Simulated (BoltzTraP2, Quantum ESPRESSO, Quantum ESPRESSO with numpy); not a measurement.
# Carriers in BN, part 4 of 4

Wanted: the gap, valleys, effective masses and constant-relaxation-time transport of BN.

Quantum ESPRESSO 7.5; DFT PBEsol, scalar-relativistic, plane waves, PseudoDojo norm-conserving pseudopotentials.

So far, gap on the ground-state mesh (eV): step 2 (a first look on a coarse mesh) 4.33; step 3 (ground state) 4.21.

The database entry behind the starting cell differs from later determinations by our own check (about 0.3 % short, minor phase), so it need not match the best structure at ambient conditions.

## Step 7: Effective masses

The curvature is taken from levels at small steps around each extremum, in 13 directions and at two step lengths.

Contents of bands.in:

```
 &control
  verbosity = 'high'
    calculation='bands',
    prefix='x',
    outdir='./tmp',
    pseudo_dir='./pseudo',
 /
 &system
  nbnd = 18
    ibrav=0,
    nat=4,
    ntyp=2,
    ecutwfc=84.0,
    occupations='fixed',
 /
 &electrons
  diago_full_acc = .true.
  diago_thr_init = 1.0d-9
    conv_thr=1.0d-12,
    mixing_beta=0.7,
    electron_maxstep=100,
 /
ATOMIC_SPECIES
 B      10.8100  B.upf
 N      14.0070  N.upf
CELL_PARAMETERS angstrom
     2.498240000    0.000000000    0.000000000
    -1.249120000    2.163539000    0.000000000
     0.000000000    0.000000000    6.635700000
ATOMIC_POSITIONS crystal
 B      0.333333000   0.666667000   0.250000000
 B      0.666667000   0.333333000   0.750000000
 N      0.333333000   0.666667000   0.750000000
 N      0.666667000   0.333333000   0.250000000
K_POINTS crystal
 265
   0.000000000 -0.500000000  0.000000000 1
   0.015904290 -0.507952145  0.000000000 1
   0.000000000 -0.486226483  0.000000000 1
   0.000000000 -0.500000000  0.042244178 1
   0.011246031 -0.495883668  0.000000000 1
   0.011246031 -0.515362363  0.000000000 1
   0.011246031 -0.505623016  0.029871145 1
   0.011246031 -0.505623016 -0.029871145 1
      [... 257 more points cut here ...]
```

Command:

```console
$ OMP_NUM_THREADS=1 mpirun -n 8 pw.x -nk 8 -in bands.in > bands.out
```

Output:

```text
[banner, memory and clock lines left out]
Program PWSCF v.7.5

     Atomic positions and unit cell read from directory:
     ./tmp/x.save/

     Message from routine setup:
     using ibrav=0 with symmetry is DISCOURAGED, use correct ibrav instead

     G-vector sticks info

     bravais-lattice index     =            0
     lattice parameter (alat)  =       4.7210  a.u.
     unit-cell volume          =     242.0373 (a.u.)^3
     number of atoms/cell      =            4
     number of atomic types    =            2
     number of electrons       =        16.00
     number of Kohn-Sham states=           18
     kinetic-energy cutoff     =      84.0000  Ry
     charge density cutoff     =     336.0000  Ry
     Exchange-correlation= PBESOL
                           (   1   4  10   8   0   0   0)

     celldm(1)=   4.720989  celldm(2)=   0.000000  celldm(3)=   0.000000
     celldm(4)=   0.000000  celldm(5)=   0.000000  celldm(6)=   0.000000

     crystal axes: (cart. coord. in units of alat)
               a(1) = (   1.000000   0.000000   0.000000 )
               a(2) = (  -0.500000   0.866025   0.000000 )
               a(3) = (   0.000000   0.000000   2.656150 )

     reciprocal axes: (cart. coord. in units 2 pi/alat)
               b(1) = (  1.000000  0.577350 -0.000000 )
               b(2) = (  0.000000  1.154701  0.000000 )
               b(3) = (  0.000000 -0.000000  0.376485 )

     PseudoPot. # 1 for B  read from file:
     ./pseudo/B.upf
     Pseudo is Norm-conserving + core correction, Zval =  3.0
     Using radial grid of 1534 points,  4 beta functions with:
                l(1) =   0
                l(2) =   0
                l(3) =   1
                l(4) =   1

     PseudoPot. # 2 for N  read from file:
     ./pseudo/N.upf
     Pseudo is Norm-conserving + core correction, Zval =  5.0
     Using radial grid of 1058 points,  4 beta functions with:
                l(1) =   0
                l(2) =   0
                l(3) =   1
                l(4) =   1

     atomic species   valence    mass     pseudopotential
     B                 3.00    10.81000     B ( 1.00)
     N                 5.00    14.00700     N ( 1.00)

     24 Sym. Ops., with inversion, found (12 have fractional translation)

   Cartesian axes

     site n.     atom                  positions (alat units)
         1        B      tau(   1) = (  -0.0000005   0.5773505   0.6640375  )
         2        B      tau(   2) = (   0.5000005   0.2886748   1.9921124  )
         3        N      tau(   3) = (  -0.0000005   0.5773505   1.9921124  )
         4        N      tau(   4) = (   0.5000005   0.2886748   0.6640375  )

   Crystallographic axes

     site n.     atom                  positions (cryst. coord.)
         1        B      tau(   1) = (  0.3333330  0.6666670  0.2500000  )
         2        B      tau(   2) = (  0.6666670  0.3333330  0.7500000  )
         3        N      tau(   3) = (  0.3333330  0.6666670  0.7500000  )
         4        N      tau(   4) = (  0.6666670  0.3333330  0.2500000  )

     number of k points=   265
                       cart. coord. in units 2pi/alat
        k(    1) = (   0.0000000  -0.5773504   0.0000000), wk =   0.0075472
        k(    2) = (   0.0159043  -0.5773504   0.0000000), wk =   0.0075472
        k(    3) = (   0.0000000  -0.5614461   0.0000000), wk =   0.0075472
        k(    4) = (   0.0000000  -0.5773504   0.0159043), wk =   0.0075472
        k(    5) = (   0.0112460  -0.5661043   0.0000000), wk =   0.0075472
        k(    6) = (   0.0112460  -0.5885964   0.0000000), wk =   0.0075472
        [...]

                       cryst. coord.
        k(    1) = (   0.0000000  -0.5000000   0.0000000), wk =   0.0075472
        k(    2) = (   0.0159043  -0.5079521   0.0000000), wk =   0.0075472
        k(    3) = (   0.0000000  -0.4862265   0.0000000), wk =   0.0075472
        k(    4) = (   0.0000000  -0.5000000   0.0422442), wk =   0.0075472
        k(    5) = (   0.0112460  -0.4958837   0.0000000), wk =   0.0075472
        k(    6) = (   0.0112460  -0.5153624   0.0000000), wk =   0.0075472
        [...]

     Dense  grid:    25183 G-vectors     FFT dimensions: (  27,  27,  80)

     Dynamical RAM for                 wfc:       0.86 MB

     Dynamical RAM for     wfc (w. buffer):       0.86 MB

     Dynamical RAM for           str. fact:       0.77 MB

     Dynamical RAM for           local pot:       0.00 MB

     Dynamical RAM for          nlocal pot:       1.54 MB

     Dynamical RAM for                qrad:       0.84 MB

     Dynamical RAM for          rho,v,vnew:       2.49 MB

     Dynamical RAM for           G-vectors:       1.63 MB

     Dynamical RAM for          h,s,v(r/c):       0.06 MB

     Dynamical RAM for          <psi|beta>:       0.01 MB

     Dynamical RAM for                 psi:       1.73 MB

     Dynamical RAM for                hpsi:       1.73 MB

     Dynamical RAM for      wfcinit/wfcrot:       1.74 MB

     The potential is recalculated from file :
     ./tmp/x.save/charge-density

     Starting wfcs are   16 randomized atomic wfcs +    2 random wfcs

     Band Structure Calculation
     Davidson diagonalization with overlap

     Computing kpt #:     1  of    34 on this pool

     Computing kpt #:     2  of    34 on this pool

     Computing kpt #:     3  of    34 on this pool

     Computing kpt #:     4  of    34 on this pool

     Computing kpt #:     5  of    34 on this pool

     Computing kpt #:     6  of    34 on this pool

     Computing kpt #:     7  of    34 on this pool

     Computing kpt #:     8  of    34 on this pool

     Computing kpt #:     9  of    34 on this pool

     Computing kpt #:    10  of    34 on this pool

     Computing kpt #:    11  of    34 on this pool

     Computing kpt #:    12  of    34 on this pool

     Computing kpt #:    13  of    34 on this pool

     Computing kpt #:    14  of    34 on this pool

     Computing kpt #:    15  of    34 on this pool

     Computing kpt #:    16  of    34 on this pool

[...]
Computing kpt #:    27  of    34 on this pool

     Computing kpt #:    28  of    34 on this pool

     Computing kpt #:    29  of    34 on this pool

     Computing kpt #:    30  of    34 on this pool

     Computing kpt #:    31  of    34 on this pool

     Computing kpt #:    32  of    34 on this pool

     Computing kpt #:    33  of    34 on this pool

     Computing kpt #:    34  of    34 on this pool

     ethr =  1.00E-09,  avg # of iterations = 35.1

     End of band structure calculation

          k = 0.0000-0.5774 0.0000 (  3138 PWs)   bands (ev):

    -9.8283  -9.7567  -4.2491  -4.1847   0.5457   0.6116   3.2285   4.2626
     8.9070  10.3312  14.2720  14.7481  17.2170  18.3778  19.7903  23.3532
    25.5025  26.1642

          k = 0.0159-0.5774 0.0000 (  3150 PWs)   bands (ev):

    -9.8258  -9.7542  -4.2463  -4.1817   0.5305   0.5966   3.2327   4.2654
     8.9097  10.3300  14.2913  14.7702  17.2205  18.3853  19.7541  23.3517
    25.4959  26.0871

          k = 0.0000-0.5614 0.0000 (  3146 PWs)   bands (ev):

    -9.8419  -9.7662  -4.2319  -4.1664   0.5497   0.6156   3.2037   4.2542
     8.9309  10.3515  14.2600  14.7501  17.1740  18.4346  19.7899  23.3590
    25.4929  26.1524

          k = 0.0000-0.5774 0.0159 (  3144 PWs)   bands (ev):

    -9.8280  -9.7570  -4.2490  -4.1851   0.5460   0.6113   3.2332   4.2586
     8.9090  10.3204  14.2786  14.7486  17.2295  18.3743  19.8044  23.3336
    25.4915  26.0764

     [... levels at further points cut ...]
          k = 0.3517 0.5590-0.2066 (  3151 PWs)   bands (ev):

    -9.2073  -9.2046  -3.3278  -3.3044  -2.3741  -2.3717   4.6553   4.6888
     9.3235   9.3496  16.3372  16.7749  18.4827  18.5539  22.0326  22.0937
    22.8609  22.9131

     XML data file, pseudopotentials, collected wavefunctions
```

The job ended after 14 s (8 MPI ranks of Intel Xeon 6975P-C (Granite Rapids), shared host; peak memory 0.08 GiB).

Numbers from this step:

```
gap                             : 4.160 eV
least direct gap at the extrema : 4.617 eV
```

Principal masses from central differences at 0.008 and 0.03 1/Å; none where several bands meet, where no mass tensor could be fitted or where the gap at the point is too small for a parabola; 0.04 and 0.08 1/Å away from Γ, where the plane-wave count jumps with k. Band extrema:

| band | point | k1 | k2 | k3 | valleys in the zone | degeneracy | E - E_VBM (eV) | direct gap there (eV) | m1 (m_e) | m2 (m_e) | m3 (m_e) | DOS mass of one valley (m_e) | conductivity mass (m_e) | non-parabolicity (1/eV) |
| --- | --- | --- | --- | --- | --- | --- | --- | --- | --- | --- | --- | --- | --- | --- |
| conduction | M | 0 | -0.5 | 0 | 3 | 1 | 4.16 | 4.644 | 0.254 | 2.19 | 3.02 | 1.19 | 0.635 | - |
| conduction | H | 0.3333 | 0.3333 | -0.5 | 2 | 2 | 4.569 | 4.617 | - | - | - | - | - | - |
| conduction | Γ | 0 | 0 | 0 | 1 | 1 | 5.04 | 6.349 | 0.28 | 0.861 | 0.861 | 0.592 | 0.509 | - |
| valence | Γ-K 0.91 | 0.3045 | 0.3045 | 0 | 6 | 1 | 0 | 4.73 | 0.539 | 2.97 | 6.21 | 2.15 | 1.28 | - |
| valence | H | 0.3333 | 0.3333 | -0.5 | 2 | 2 | -0.0483 | 4.617 | - | - | - | - | - | - |

Cartesian directions of the cell. Directional masses, by row:

| band | point | branch from the edge | offset from the edge (eV) | m along 100 (m_e) | m along 010 (m_e) | m along 001 (m_e) | m along 110 (m_e) | m along 101 (m_e) | m along 011 (m_e) | m along 111 (m_e) |
| --- | --- | --- | --- | --- | --- | --- | --- | --- | --- | --- |
| conduction | M | 1 | 0 | 2.19 | 0.254 | 3.02 | 0.455 | 2.55 | 0.469 | 0.635 |
| conduction | H | 1 | 0 | 0.94 | 0.94 | 1.57 | 0.94 | 3.54 | 3.54 | 2.59 |
| conduction | H | 2 | 0 | 0.94 | 0.94 | 1.57 | 0.94 | 0.705 | 0.705 | 0.686 |
| conduction | Γ | 1 | 0 | 0.861 | 0.861 | 0.28 | 0.861 | 0.422 | 0.422 | 0.509 |
| valence | Γ-K 0.91 | 1 | 0 | 1.41 | 0.683 | 6.41 | 0.569 | 2.28 | 1.22 | 0.815 |
| valence | H | 1 | 0 | 0.621 | 0.621 | 4.02 | 0.621 | 5.93 | 5.94 | 2.28 |
| valence | H | 2 | 0 | 0.621 | 0.621 | 4.02 | 0.621 | 0.591 | 0.591 | 0.533 |

Band alignment, in eV, zero at the valence-band maximum:

|  | energy (eV) |
| --- | --- |
| conduction M | 4.16 |
| conduction H | 4.57 |
| conduction H | 4.57 |
| conduction Γ | 5.04 |
| valence Γ-K 0.91 | 0.00 |
| valence H | -0.05 |
| valence H | -0.05 |

The refined gap is 4.160 eV, 48 meV under the value on the ground-state mesh, which misses an extremum.

## Step 8: Boltzmann transport at constant relaxation time

The bands are interpolated by star functions and summed on a fine mesh. With rigid bands and one relaxation time τ, the Seebeck coefficient is free of τ and the conductivities scale with it.

This step: DFT PBEsol, scalar-relativistic, plane waves, PseudoDojo norm-conserving pseudopotentials (Quantum ESPRESSO with numpy post-processing).

Numbers from this step:

```yaml
hole_density_of_states_mass_at_300_k: 7.74 m_e, all valleys
electron_density_of_states_mass_at_300_k: 2.44 m_e, all valleys; rough where light
gap_used: 4.160 eV
```

Rigid bands, constant relaxation time; rows that the mesh does not resolve are left out; y agrees with x. Transport, by row, the first 40 of 48 rows:

| T (K) | doping (cm^-3, + holes) | mu - E_VBM (eV) | S x (uV/K) | S z (uV/K) | sigma/tau x (1/(Ω m s)) | sigma/tau z (1/(Ω m s)) | kappa_e/tau x (W/(m K s)) | kappa_e/tau z (W/(m K s)) | S² sigma/tau x (W/(m K² s)) | S² sigma/tau z (W/(m K² s)) | R_H, B along z (cm³/C) | Lorenz number (1e-8 V²/K²) | conductivity mass (m_e) | minority/majority carriers | mean S with tau ~ 1/DOS (uV/K) |
| --- | --- | --- | --- | --- | --- | --- | --- | --- | --- | --- | --- | --- | --- | --- | --- |
| 300 | -1.00e21 | 4.308 | -68.4 | -73.9 | 5.85e19 | 1.29e19 | 3.99e14 | 9.70e13 | 2.74e11 | 7.07e10 | -0.002 | 2.3 | 0.65 | 2.30e-73 | -42.2 |
| 300 | -3.00e20 | 4.218 | -132.6 | -140.6 | 1.81e19 | 3.86e18 | 1.11e14 | 2.33e13 | 3.18e11 | 7.64e10 | -0.00709 | 2.05 | 0.633 | 2.50e-71 | -100.5 |
| 300 | -1.00e20 | 4.171 | -212.8 | -227.2 | 6.12e18 | 1.22e18 | 3.50e13 | 7.03e12 | 2.77e11 | 6.31e10 | -0.0218 | 1.91 | 0.628 | 4.70e-70 | -176.2 |
| 300 | -3.00e19 | 4.133 | -311.1 | -327.5 | 1.85e18 | 3.57e17 | 1.02e13 | 2.03e12 | 1.79e11 | 3.83e10 | -0.0733 | 1.85 | 0.626 | 6.70e-69 | -271.8 |
| 300 | -1.00e19 | 4.102 | -404.3 | -421.1 | 6.16e17 | 1.18e17 | 3.37e12 | 6.70e11 | 1.01e11 | 2.09e10 | -0.22 | 1.83 | 0.626 | 6.50e-68 | -363.9 |
| 300 | -3.00e18 | 4.071 | -507.5 | -524.4 | 1.85e17 | 3.53e16 | 1.01e12 | 2.00e11 | 4.77e10 | 9.71e9 | -0.735 | 1.82 | 0.626 | 7.50e-67 | -466.8 |
| 300 | -1.00e18 | 4.042 | -602 | -618.9 | 6.17e16 | 1.18e16 | 3.35e11 | 6.67e10 | 2.24e10 | 4.50e9 | -2.21 | 1.82 | 0.625 | 6.80e-66 | -561.2 |
| 300 | -1.00e17 | 3.982 | -800.3 | -817.3 | 6.17e15 | 1.18e15 | 3.35e10 | 6.66e9 | 3.95e9 | 7.85e8 | -22.1 | 1.82 | 0.625 | 6.80e-64 | -759.5 |
| 300 | 1.00e17 | 0.2222 | 912.2 | 945.1 | 2.73e15 | 5.72e14 | 1.22e10 | 2.86e9 | 2.27e9 | 5.11e8 | 6.03 | 1.51 | 1.4 | 6.80e-64 | 915.2 |
| 300 | 1.00e18 | 0.1626 | 713.8 | 746.6 | 2.73e16 | 5.72e15 | 1.22e11 | 2.86e10 | 1.39e10 | 3.19e9 | 0.604 | 1.51 | 1.4 | 6.80e-66 | 716.8 |
| 300 | 3.00e18 | 0.1342 | 619.1 | 652 | 8.20e16 | 1.72e16 | 3.67e11 | 8.58e10 | 3.14e10 | 7.29e9 | 0.201 | 1.51 | 1.4 | 7.50e-67 | 622.1 |
| 300 | 1.00e19 | 0.1029 | 515.4 | 548.2 | 2.73e17 | 5.72e16 | 1.22e12 | 2.86e11 | 7.25e10 | 1.72e10 | 0.0608 | 1.51 | 1.4 | 6.70e-68 | 518.6 |
| 300 | 3.00e19 | 0.0741 | 420.9 | 453.5 | 8.18e17 | 1.72e17 | 3.68e12 | 8.62e11 | 1.45e11 | 3.54e10 | 0.0206 | 1.52 | 1.4 | 7.40e-69 | 424.4 |
| 300 | 1.00e20 | 0.0414 | 317.7 | 349.8 | 2.71e18 | 5.79e17 | 1.24e13 | 2.92e12 | 2.73e11 | 7.08e10 | 0.00656 | 1.54 | 1.41 | 6.20e-70 | 322.4 |
| 300 | 3.00e20 | 0.0086 | 224.6 | 255 | 7.98e18 | 1.78e18 | 3.83e13 | 9.11e12 | 4.03e11 | 1.16e11 | 0.00274 | 1.61 | 1.43 | 5.80e-71 | 232.5 |
| 300 | 1.00e21 | -0.0399 | 127.7 | 150.5 | 2.54e19 | 6.48e18 | 1.41e14 | 3.51e13 | 4.14e11 | 1.47e11 | 0.00211 | 1.85 | 1.48 | 2.70e-72 | 141.8 |
| 600 | -1.00e21 | 4.292 | -125.9 | -146.7 | 5.73e19 | 1.38e19 | 7.26e14 | 2.01e14 | 9.08e11 | 2.97e11 | -0.00189 | 2.15 | 0.659 | 9.90e-37 | -84.7 |
| 600 | -3.00e20 | 4.186 | -210.2 | -227.1 | 1.76e19 | 3.98e18 | 2.07e14 | 5.42e13 | 7.80e11 | 2.05e11 | -0.00673 | 1.99 | 0.646 | 2.60e-35 | -166.1 |
| 600 | -1.00e20 | 4.116 | -298.7 | -316 | 5.93e18 | 1.30e18 | 6.74e13 | 1.71e13 | 5.29e11 | 1.30e11 | -0.0206 | 1.92 | 0.642 | 3.00e-34 | -253.3 |
| 600 | -3.00e19 | 4.049 | -400.2 | -417.8 | 1.79e18 | 3.88e17 | 2.00e13 | 5.03e12 | 2.86e11 | 6.78e10 | -0.069 | 1.9 | 0.64 | 3.70e-33 | -354.2 |
| 600 | -1.00e19 | 3.991 | -494.2 | -512 | 5.96e17 | 1.29e17 | 6.65e12 | 1.67e12 | 1.46e11 | 3.38e10 | -0.207 | 1.89 | 0.64 | 3.40e-32 | -448 |
| 600 | -3.00e18 | 3.928 | -597.8 | -615.5 | 1.79e17 | 3.87e16 | 1.99e12 | 4.99e11 | 6.39e10 | 1.47e10 | -0.691 | 1.89 | 0.64 | 3.80e-31 | -551.5 |
| 600 | -1.00e18 | 3.871 | -692.4 | -710.2 | 5.96e16 | 1.29e16 | 6.64e11 | 1.66e11 | 2.86e10 | 6.50e9 | -2.07 | 1.88 | 0.64 | 3.40e-30 | -646.1 |
| 600 | -1.00e17 | 3.752 | -890.8 | -908.6 | 5.96e15 | 1.29e15 | 6.64e10 | 1.66e10 | 4.73e9 | 1.06e9 | -20.7 | 1.88 | 0.64 | 3.40e-28 | -844.5 |
| 600 | 1.00e17 | 0.4823 | 979.2 | 1000 | 2.64e15 | 6.87e14 | 2.49e10 | 6.66e9 | 2.53e9 | 6.87e8 | 36.3 | 1.58 | 1.42 | 3.40e-28 | 986.7 |
| 600 | 1.00e18 | 0.3632 | 780.8 | 801.7 | 2.64e16 | 6.87e15 | 2.49e11 | 6.66e10 | 1.61e10 | 4.41e9 | 3.63 | 1.58 | 1.42 | 3.40e-30 | 788.3 |
| 600 | 3.00e18 | 0.3064 | 686.1 | 707.1 | 7.92e16 | 2.06e16 | 7.47e11 | 2.00e11 | 3.73e10 | 1.03e10 | 1.21 | 1.58 | 1.42 | 3.80e-31 | 693.6 |
| 600 | 1.00e19 | 0.244 | 582.4 | 603.3 | 2.64e17 | 6.87e16 | 2.49e12 | 6.67e11 | 8.95e10 | 2.50e10 | 0.364 | 1.58 | 1.42 | 3.40e-32 | 589.9 |
| 600 | 3.00e19 | 0.1867 | 487.8 | 508.6 | 7.92e17 | 2.06e17 | 7.49e12 | 2.01e12 | 1.88e11 | 5.34e10 | 0.122 | 1.58 | 1.42 | 3.80e-33 | 495.3 |
| 600 | 1.00e20 | 0.1229 | 384.2 | 404.6 | 2.64e18 | 6.92e17 | 2.51e13 | 6.76e12 | 3.89e11 | 1.13e11 | 0.0377 | 1.59 | 1.42 | 3.30e-34 | 391.7 |
| 600 | 3.00e20 | 0.0616 | 290.1 | 309.3 | 7.89e18 | 2.10e18 | 7.69e13 | 2.09e13 | 6.64e11 | 2.01e11 | 0.0135 | 1.63 | 1.42 | 3.40e-35 | 297.5 |
| 600 | 1.00e21 | -0.0179 | 188.7 | 203.6 | 2.63e19 | 7.37e18 | 2.74e14 | 7.69e13 | 9.36e11 | 3.05e11 | 0.00514 | 1.74 | 1.41 | 2.20e-36 | 194.3 |
| 900 | -1.00e21 | 4.263 | -172.1 | -196.8 | 5.51e19 | 1.45e19 | 1.01e15 | 2.86e14 | 1.63e12 | 5.60e11 | -0.00175 | 2.06 | 0.678 | 2.30e-24 | -119 |
| 900 | -3.00e20 | 4.136 | -263.3 | -287.9 | 1.70e19 | 4.18e18 | 2.97e14 | 8.34e13 | 1.18e12 | 3.47e11 | -0.00624 | 1.97 | 0.665 | 3.90e-23 | -209.8 |
| 900 | -1.00e20 | 4.04 | -354.1 | -378.7 | 5.71e18 | 1.38e18 | 9.81e13 | 2.74e13 | 7.16e11 | 1.98e11 | -0.0191 | 1.94 | 0.661 | 4.00e-22 | -300.4 |
| 900 | -3.00e19 | 3.943 | -456.5 | -481.1 | 1.72e18 | 4.12e17 | 2.93e13 | 8.16e12 | 3.58e11 | 9.53e10 | -0.0639 | 1.93 | 0.66 | 4.70e-21 | -402.7 |
| 900 | -1.00e19 | 3.857 | -550.8 | -575.4 | 5.73e17 | 1.37e17 | 9.76e12 | 2.71e12 | 1.74e11 | 4.54e10 | -0.192 | 1.93 | 0.659 | 4.30e-20 | -496.9 |
| 900 | -3.00e18 | 3.763 | -654.4 | -679 | 1.72e17 | 4.11e16 | 2.93e12 | 8.13e11 | 7.36e10 | 1.90e10 | -0.641 | 1.92 | 0.659 | 4.80e-19 | -600.5 |
| 900 | -1.00e18 | 3.678 | -749.1 | -773.6 | 5.73e16 | 1.37e16 | 9.75e11 | 2.71e11 | 3.21e10 | 8.20e9 | -1.92 | 1.92 | 0.659 | 4.30e-18 | -695.1 |
| 900 | -1.00e17 | 3.499 | -947.5 | -972 | 5.73e15 | 1.37e15 | 9.75e10 | 2.71e10 | 5.14e9 | 1.29e9 | -19.2 | 1.92 | 0.659 | 4.30e-16 | -893.5 |

Mean of the diagonal. The Seebeck coefficient by p-type doping:

| p-type doping (cm^-3) | 300 K (μV/K) | 600 K (μV/K) | 900 K (μV/K) |
| --- | --- | --- | --- |
| 1.0e17 | 923 | 986 | 1022 |
| 1.0e18 | 725 | 788 | 824 |
| 3.0e18 | 630 | 693 | 729 |
| 1.0e19 | 526 | 589 | 625 |
| 3.0e19 | 432 | 495 | 531 |
| 1.0e20 | 328 | 391 | 427 |
| 3.0e20 | 235 | 296 | 332 |
| 1.0e21 | 135 | 194 | 229 |

The density of states has structure finer than the step of the table below, so its rows give means over 0.25 eV, whole bins alone (the curve runs from -1.5 to 5.62 eV). Peaks (eV: height): -0.060: 0.901, 4.700: 1.46.

The density of states by energy, zero at the valence-band maximum; means over each step:

| energy (eV) | density of states (states/eV/cell) |
| --- | --- |
| -1.25 | 1.16 |
| -1.00 | 1.06 |
| -0.75 | 1.08 |
| -0.50 | 1.07 |
| -0.25 | 0.759 |
| 0.00 | 0.396 |
| 0.25 | 0 |
| 0.50 | 0 |
| 0.75 | 0 |
| 1.00 | 0 |
| 1.25 | 0 |
| 1.50 | 0 |
| 1.75 | 0 |
| 2.00 | 0 |
| 2.25 | 0 |
| 2.50 | 0 |
| 2.75 | 0 |
| 3.00 | 0 |
| 3.25 | 0 |
| 3.50 | 0 |
| 3.75 | 0 |
| 4.00 | 0 |
| 4.25 | 0.247 |
| 4.50 | 0.769 |
| 4.75 | 1.26 |
| 5.00 | 1.05 |
| 5.25 | 1.09 |

Settings: bands on 30×30×10 points, 3354 star functions (5 a point), sums on 175×175×55; no shift of the gap.

The thermal density-of-states mass of electrons, 2.4 mₑ, agrees with 2.5 mₑ from the curvature and the valley count.

## Step 9: Summary of results

```json
{"gap": "4.160 eV, indirect", "valence-band maximum": "Γ–K at 0.91", "conduction-band minimum": "M", "electron masses (mₑ)": "0.254, 2.19, 3.02", "electron valleys": "3", "hole masses (mₑ)": "0.539, 2.97, 6.21", "hole valleys": "6", "Seebeck coefficient at 300 K, n-type 1e19 cm⁻³ (x, y, z)": "-404, -404, -421 µV/K", "Seebeck coefficient at 300 K, p-type 1e19 cm⁻³ (x, y, z)": "515, 515, 548 µV/K"}
```

**Reading.** BN has an indirect gap of 4.16 eV at this level, from Γ–K at 0.91 to M, with conductivity masses of 0.64 mₑ (from the curvature) for electrons and 1.3 mₑ for holes. The conduction valley is strongly anisotropic: its heaviest mass is 12 times its lightest. At 1e20 cm⁻³ and 300 K the power factor over τ is about equal for electrons and holes. Between 1e17 and 1e18 cm⁻³ the Seebeck coefficient of holes falls by 198 µV/K, the (k/e) ln 10 = 198 µV/K a decade of a non-degenerate gas. At 300 K and 1e18 cm⁻³ the holes give a Lorenz number of 1.51e-8 V²/K², against 1.86e-8 for one parabolic band: bands that are flat along one direction or narrow against kT pull it down (1.49e-8 in two dimensions). Semilocal functionals usually give gaps that are too small, and light masses that are too light along with them.

[Launcher and loader lines and one remark on files are left out of these logs.]

[Logs are printed without paths, hosts, clocks, repeated set-up lines and the standing remarks that a program may print on its own settings, such as how far it seeks lower states.]

[Hosts, paths, dates, database ids (printed as entryN), source tags and the programs' standing remarks are cut or masked in the printed files.]
